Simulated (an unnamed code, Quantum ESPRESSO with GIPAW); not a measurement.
# CaCl2: NMR parameters from first principles

Wanted: NMR shieldings for each site of CaCl2.

Calculated with Quantum ESPRESSO with GIPAW 8.0dev (patched build); DFT, PBE, plane-wave PAW (pslibrary 1.0.0 recipes), scalar-relativistic, GIPAW; a patched development version of the program.

Most raw output is cut from this account.

## Step 1: The starting structure

It takes space group Fm-3m (No. 225, cubic). The conventional cell has a = 6.710 Å, b = 6.710 Å, c = 6.710 Å, α = 90.00°, β = 90.00°, γ = 90.00°. Nearest to Ca lie 8 Cl at 2.91 Å. Cl has 4 Ca at 2.91 Å nearest. Farther neighbours and most contacts between anions are not listed.

The cell is a computed entry of the Materials Project; it need not be the form that is stable at ambient conditions.

A relaxation of the atoms beforehand (unnamed code) moved none by more than 0.003 Å.

## Step 2: Self-consistent run

First the ground state. The response equations take the occupied wavefunctions as exact, so conv_thr is set much tighter than for an energy. No empty states are asked for: the response is solved without them. The mesh has a spacing of 0.41 Å⁻¹ at most. The PAW files were made with ld1.x from the pslibrary 1.0.0 recipes, with GIPAW reconstruction switched on.

scf.in reads:

```
&control
  calculation = 'scf'
  prefix = 'x'
  outdir = './tmp/'
  pseudo_dir = './'
/
&system
  ibrav = 0
  nat = 3
  ntyp = 2
  ecutwfc = 55
  ecutrho = 330
  nbnd = 12
/
&electrons
  conv_thr = 1.0d-10
  mixing_beta = 0.7
  electron_maxstep = 100
/
ATOMIC_SPECIES
  Ca 40.078 Ca.pbe-spn-kjpaw_psl.1.0.0-gipaw.UPF
  Cl 35.450 Cl.pbe-n-kjpaw_psl.1.0.0-gipaw.UPF
CELL_PARAMETERS angstrom
  0.00000000 3.35497126 3.35497126
  3.35497126 0.00000000 3.35497126
  3.35497126 3.35497126 0.00000000
ATOMIC_POSITIONS crystal
  Ca 0.00000000 0.00000000 0.00000000
  Cl 0.75000000 0.75000000 0.75000000
  Cl 0.25000000 0.25000000 0.25000000
K_POINTS automatic
  4 4 4 0 0 0
```

Launch:

```bash
$ mpirun -np 2 pw.x -nk 2 -in scf.in > scf.out
```

The job ended after 52 s (2 MPI ranks of Arm Neoverse N1, shared host; peak memory 0.31 GiB; 1.7 min of CPU time).

It converged in 16 cycles to an estimated accuracy of 5e-11 Ry, on 8 irreducible k-points.

## Step 3: Magnetic response

The job finds the current that a weak uniform field induces (applied as a long wave, q_gipaw) and the field that this current makes at each nucleus. On atoms with p or d valence electrons much of the paramagnetic part arises close to the nucleus, where the PAW partial waves rebuild the true states. pawproj makes the reconstruction use the PAW data sets' own projectors.

nmr.in reads:

```
&inputgipaw
  job = 'nmr'
  prefix = 'x'
  tmp_dir = './tmp/'
  restart_mode = 'from_scratch'
  verbosity = 'low'
  q_gipaw = 0.01
  spline_ps = .true.
  conv_threshold = 1.0d-14
  use_nmr_macroscopic_shape = .true.
  pawproj(1) = .true.
  pawproj(2) = .true.
/
```

Launch:

```bash
$ mpirun -np 2 gipaw.x -nk 2 -in nmr.in > nmr.out
```

Wall time 4.9 min (2 MPI ranks); peak memory 0.26 GiB; 9.9 min of CPU time.

The f-sum rule is met to 0.0022 of 26.3 (0.008 %). Converged shieldings require that this miss be small, but a small miss does not prove them.

From the symmetric part of each tensor, with principal values σ11 ≤ σ22 ≤ σ33: σ_iso is their mean, the span is σ33 − σ11 and the skew 3(σ_iso − σ22)/span. (gipaw.x prints an anisotropy in another convention.)

| site | atom no. | atoms in cell | σ_iso (ppm) | span (ppm) | skew |
| --- | --- | --- | --- | --- | --- |
| Ca | 1 | 1 | 1112 | 0 | - |
| Cl | 2 | 2 | 678.3 | 0.0 | - |

The printed totals hold a macroscopic shape term of 9.0 ppm, which is taken off the shieldings here and below (some reference lines add a sphere's term back, as they say). It is the term of a spherical sample, from the valence susceptibility, a rough estimate, since the susceptibility converges slowly and lacks part of the PAW terms. Differences within the crystal don't depend on it, but shieldings of different compounds can't be compared to better than a few ppm without it.

Ca and Cl sit on cubic site symmetry, where the tensor must be isotropic.

The quadrupolar nuclei (43Ca and 35Cl) sit on sites where the field gradient vanishes by symmetry, so they have no quadrupolar coupling.

## Step 4: NMR parameters by site

Covalently bonded atoms count as neighbours within 1.18 times the sum of their radii. Otherwise a cation's neighbours lie within 1.2 times its shortest bond (1.3 for large cations, each anion's radius taken off where they differ), and an anion's are the cations that count it.

| site | atom no. | atoms in cell | surroundings | bonds (Å) | σ_iso (ppm) |
| --- | --- | --- | --- | --- | --- |
| Ca | 1 | 1 | CaCl8 | 2.905 | 1112 |
| Cl | 2 | 2 | bound to Ca4 | 2.905 | 678.3 |

## Step 5: What the settings change

Each row names what was changed: another mesh tests the sampling of the zone; another functional shows how far the paramagnetic term hangs on the exchange-correlation form.

Changes of σ_iso (ppm) against the run above (PBE, cutoffs 55 and 330 Ry, mesh 4×4×4, 12 min). Times are CPU times of pw.x and gipaw.x together, on 2 MPI ranks of Arm Neoverse N1, shared host; on a shared host they are rough. A run is marked as doubtful where the f-sum miss passes 0.015 electrons, or that much for each three atoms in larger cells (with Tl, Pb, Hg, Bi or Sn a third of that, or a mesh spacing over 0.26 Å⁻¹), or where the susceptibility is unphysically large.

| run | CPU time | f-sum miss | Ca | Cl |
| --- | --- | --- | --- | --- |
| mesh 2×2×2 (marked) | 4.5 min | 0.30 | -55.8 | -94.8 |
| BLYP | 12 min | 0.0019 | -5.8 | -7.8 |
| revPBE | 12 min | 0.0017 | +11.7 | +26.0 |

The largest move is -94.8 ppm, on Cl, from mesh 2×2×2.

## Step 6: A bad input

For contrast, the same job on a spoilt input.

Changes to scf.in since step 2:

```diff
@@ -10,4 +10,4 @@
   ntyp = 2
-  ecutwfc = 55
-  ecutrho = 330
+  ecutwfc = 25
+  ecutrho = 280
   nbnd = 12
```

Launch:

```bash
$ mpirun -np 2 pw.x -nk 2 -in scf.in > scf.out
```

This SCF reached its threshold; then the response:

nmr.in is that of step 3.

Launch:

```bash
$ mpirun -np 2 gipaw.x -nk 2 -in nmr.in > nmr.out
```

Elapsed: 53 s, on 2 MPI ranks; peak memory 0.22 GiB; 1.8 min of CPU time.

The run ends without an error, but the fault (a cutoff far too low) moves σ_iso of Ca by +104.3 ppm (both without the shape term); the f-sum rule is missed by 0.13 electrons. Its numbers are not to be used. The PAW projectors and the first-order states are not held by so few waves.

## Step 7: Outcome

| Property | Result |
| --- | --- |
| 43Ca shielding without shape term | 1112 ppm |
| 35Cl shielding without shape term | 678.3 ppm |

In words: 43Ca has one site (CaCl8), with isotropic shielding 1112 ppm (shape term left out). A shift needs a reference, δ = σ_ref − σ, fixed on measured compounds; for 43Ca of this kind at this level too few were at hand, or they scattered too widely about a line, so none is given. A finer mesh and a higher cutoff were not carried through on these files. The largest change with the functional is 26.0 ppm in absolute shielding; part of that drops out once each functional has its own reference line. This build of gipaw.x prints that it is not audited and that its numbers are no references by themselves. It also reports spline_ps as false although the input sets it; why was not traced. 1 further run of this session failed or came with warnings and is not shown (1 ended with a warning from the program).

[Logs are printed without paths, hosts, clocks, repeated set-up lines and the standing remarks that a program may print on its own settings, such as how far it seeks lower states.]

[Hosts, paths, dates, database ids (printed as entryN), source tags and the programs' standing remarks are cut or masked in the printed files.]

[Where no reference line passes its bar on scatter, no shift is given, so a measured shift of this compound may stand uncompared.]
